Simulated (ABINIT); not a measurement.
# A GW run on TaAgO3 (R3c) in ABINIT, with inputs changed, part 2 of 2

Aim: change inputs of a GW run on TaAgO3 (R3c) and see what moves.

ABINIT 10.8.3; LDA and many-body steps on it, plane waves. Known limits of the many-body steps: not at the basis limit; d shell near the gap, gap tends to lie low; no spin-orbit coupling.

So far. Step 2 (Screening, 4×4×4 mesh, 167 bands, screening to 114.3 eV): Local fields lower ε∞ by 5 %. Step 3 (Base): The gap on the mesh goes from 1.98 eV to 3.55 eV, a correction of +1.58 eV.

**5. Another k mesh than the file's**

Level of this step: G0W0 on LDA, plane waves, norm-conserving pseudopotentials (ABINIT).

File run.abi:

```
acell 3*1.0 Angstrom
rprim 
  2.764050000011 1.595825011582 4.571966666692
  -2.764050000011 1.595825011582 4.571966666692
  -0.000000000000 -3.191650023098 4.571966666716
ntypat 3
znucl 73 47 8
natom 10
typat 1 1 2 2 3 3 3 3 3 3
xred 
  0.000000000000 0.000000000000 0.000000000000
  0.500000000000 0.500000000000 0.500000000000
  0.249200000000 0.249200000000 0.249200000000
  0.749200000000 0.749200000000 0.749200000000
  0.810800000000 0.700900000000 0.241300000000
  0.241300000000 0.810800000000 0.700900000000
  0.700900000000 0.241300000000 0.810800000000
  0.741300000000 0.200900000000 0.310800000000
  0.200900000000 0.310800000000 0.741300000000
  0.310800000000 0.741300000000 0.200900000000
pp_dirpath "pseudos"
pseudos "Ta.upf, Ag.upf, O.upf"
ecut 39
ngkpt 5 5 5
nshiftk 1
shiftk 0 0 0
kptopt 1
chksymbreak 0
istwfk *1
occopt 1
irdwfk 1
optdriver 4
nband 167
gwcalctyp 0
ecutsigx 39
symsigma 1
nkptgw 3
kptgw 
  -0.2500000000 0.2500000000 0.2500000000
  0.5000000000 0.5000000000 0.0000000000
  0.0000000000 0.0000000000 0.0000000000
bdgw 
  49 52
  49 52
  49 53
ecuteps 4.2
irdscr 1
ppmodel 1
indata_prefix "in"
outdata_prefix "out"
tmpdata_prefix "tmp"
```

The run is started by

```bash
$ OMP_NUM_THREADS=1 mpirun -n 4 abinit run.abi > log
```

Log:

```text
.Version 10.8.3 of ABINIT. v10.8.2 released Aug 2026.

 Symmetries : space group R3 c (#161); Bravais hR (rhombohedral)
================================================================================
 Values of the parameters that define the memory need of the present run
     intxc =       0    ionmov =       0      iscf =       7    lmnmax =       8
     lnmax =       8     mgfft =      60  mpssoang =       4    mqgrid =    3001
     natom =      10  nloc_mem =       1    nspden =       1   nspinor =       1
    nsppol =       1      nsym =       6    n1xccc =    2501    ntypat =       3
    occopt =       1   xclevel =       1
-    mband =         167        mffmem =           1         mkmem =           5
       mpw =        9521          nfft =      216000          nkpt =          19
================================================================================
  Rough estimation (10% accuracy) of disk space for files :
================================================================================

--------------------------------------------------------------------------------
------------- Echo of variables that govern the present computation ------------
--------------------------------------------------------------------------------
 -outvars: echo values of preprocessed input variables --------
            acell      1.8897261259E+00  1.8897261259E+00  1.8897261259E+00 Bohr

             bdgw          49      52      49      52      49      53
      chksymbreak           0
             ecut      3.90000000E+01 Hartree
          ecuteps      4.20000000E+00 Hartree
         ecutsigx      3.90000000E+01 Hartree
          ecutwfn      3.90000000E+01 Hartree
-          fftalg         312
           irdscr           1
           irdwfk           1

[...]
Unit cell volume ucvol=  8.1654866E+02 bohr^3
 Angles (23,13,12)=  5.94348581E+01  5.94348581E+01  5.94348581E+01 degrees

--- Pseudopotential description ------------------------------------------------
- Ta Generated using ONCVPSP code by D. R. Hamann
- 73.00000  13.00000  180309                  znucl, zion, pspdat
12 -1012 3 -1 1432                            pspcod,pspxc,lmax,lloc,mmax
     nproj     2     2     2     2
  pspatm : epsatm=   21.65286212
         --- l  ekb(1:nproj) -->
[...]
pspatm: atomic psp has been read  and splines computed

- Ag Generated using ONCVPSP code by D. R. Hamann
- 47.00000  19.00000  180309                  znucl, zion, pspdat
12 -1012 2 -1 1484                            pspcod,pspxc,lmax,lloc,mmax
     nproj     2     2     2     0
  pspatm : epsatm=   27.75151743
         --- l  ekb(1:nproj) -->
[...]
pspatm: atomic psp has been read  and splines computed

- O Generated using ONCVPSP code by D. R. Hamann
-  8.00000   6.00000  201201                  znucl, zion, pspdat
12 -1012 2 -1 926                             pspcod,pspxc,lmax,lloc,mmax
     nproj     2     2     1     0
  pspatm : epsatm=    6.27558587
         --- l  ekb(1:nproj) -->
             0    6.026028    0.816167
             1   -4.798959   -1.172522
             2   -1.033686
 pspatm: atomic psp has been read  and splines computed

   1.36462274E+04                                ecore*ucvol(ha*bohr**3)
--------------------------------------------------------------------------------

--- !ERROR
message: |
    Cannot continue, basic dimensions/parameters reported in the header do not agree with input file.
    Check consistency between the content of the WFK external file and the input file.

--- !ERROR
message: |
    Cannot continue, basic dimensions/parameters reported in the header do not agree with input file.
    Check consistency between the content of the WFK external file and the input file.

--- from the log ---
Cannot continue, basic dimensions/parameters reported in the header do not agree with input file.
    Check consistency between the content of the WFK external file and the input file.
```

Wall time 3.1 s (4 MPI ranks of Arm Neoverse V1, shared host); peak memory 0.19 GiB.

The run stopped with an error after 3.1 s.

The program's words: Cannot continue, basic dimensions/parameters reported in the header do not agree with input file. Check consistency between the content of the WFK external file and the input file.

The fault put into this input: another k mesh than the file's.

**6. Side by side**

Times are wall times on 4 MPI ranks of Arm Neoverse V1, shared host, good to a factor of about two. A run's time includes the screening step that it read.

| run | mesh | bands | screening cutoff (eV) | DFT gap (eV) | gap on the mesh (eV) | direct (eV) | ε∞ used | time |
| --- | --- | --- | --- | --- | --- | --- | --- | --- |
| base | 4×4×4 | 167 | 114.3 | 1.976 | 3.555 | 3.555 | 6.72 | 20 min |
| scissors in G | 4×4×4 | 167 | 114.3 | 1.976 | 3.607 | 3.607 | 6.72 | 20 min |

**7. What came out**

| Item | Value |
| --- | --- |
| base | 3.555 eV |
| scissors in G | 3.607 eV |
| known limits | not at the basis limit; d shell near the gap, gap tends to lie low; no spin-orbit coupling |

Scissors in G: +0.052 eV against base (keys changed: mbpt_sciss). Bands and cutoff are finite, so the gap is not at the basis limit. The miss can reach some tenths of an eV and take either sign; the mesh is an error of its own. In the G0W0 runs levels were corrected at 3 k points alone, so a gap called «on the mesh» is the least over those, and an edge elsewhere would be missed. A d shell, filled or nearly so, lies near the gap. One-shot GW converges very slowly in bands there, not always from below, and on a semilocal start the gap tends to come out low; starts rich in exact exchange can overshoot instead. The many-body steps are scalar-relativistic: spin-orbit coupling is not in them.

[Paths, hosts, dates, memory and timing lines, banners, echoed tables and standing remarks are left out of the program output.]

[Logs are printed without paths, hosts, clocks, repeated set-up lines and the standing remarks that a program may print on its own settings, such as how far it seeks lower states.]

[Runs of the session that timed out or met a known fault of the program may be left out.]

[Hosts, paths, dates, database ids (printed as entryN), source tags and the programs' standing remarks are cut or masked in the printed files.]

[G0W0 gaps are taken among the corrected bands and points alone; a level outside them can change the order at an edge.]

[Where the unnamed code stands beside ABINIT at settings called matched, ABINIT's density can come from a denser mesh and the files from another edition; pairs whose starting gaps differed by over 0.03 eV were left out, so agreement reads better than it is.]
